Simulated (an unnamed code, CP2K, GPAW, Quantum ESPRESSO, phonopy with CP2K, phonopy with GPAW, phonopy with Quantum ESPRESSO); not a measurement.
TlBr, space group Fm-3m: infrared spectrum.

Method: DFT LDA, scalar-relativistic, plane waves, PAW (unnamed code). Run with cutoff 420 eV, 6×6×6 k-mesh, fixed occupations. The program's warnings: field response mesh resolution.

Transverse modes. Lines of the infrared spectrum (strongest = 100):

| position (cm⁻¹) | label | IR intensity ((D/Å)²/amu), degenerate modes summed, relative |
| --- | --- | --- |
| 67 | T1u | 100 |

Q: What are the main numbers here, and why do they look so?

The strongest infrared line lies at 67 cm⁻¹ (T1u). 2 atoms give 3 optical modes at Γ; symmetry groups them and decides which can show, and 1 distinct line is stronger than 1 % of the strongest. The crystal has an inversion centre, so only odd (u) modes absorb infrared light.

Cost of the run (unnamed code, DFPT phonons, LDA, TlBr, 2 atoms, k-mesh 6×6×6, cutoff 420 eV): 14 s of wall time on 2 threads of Arm Neoverse V2, shared host.

[Hosts, paths, dates, database ids (printed as entryN), source tags and the programs' standing remarks are cut or masked in the printed files.]

[This study's Quantum ESPRESSO runs used version 7.5.]
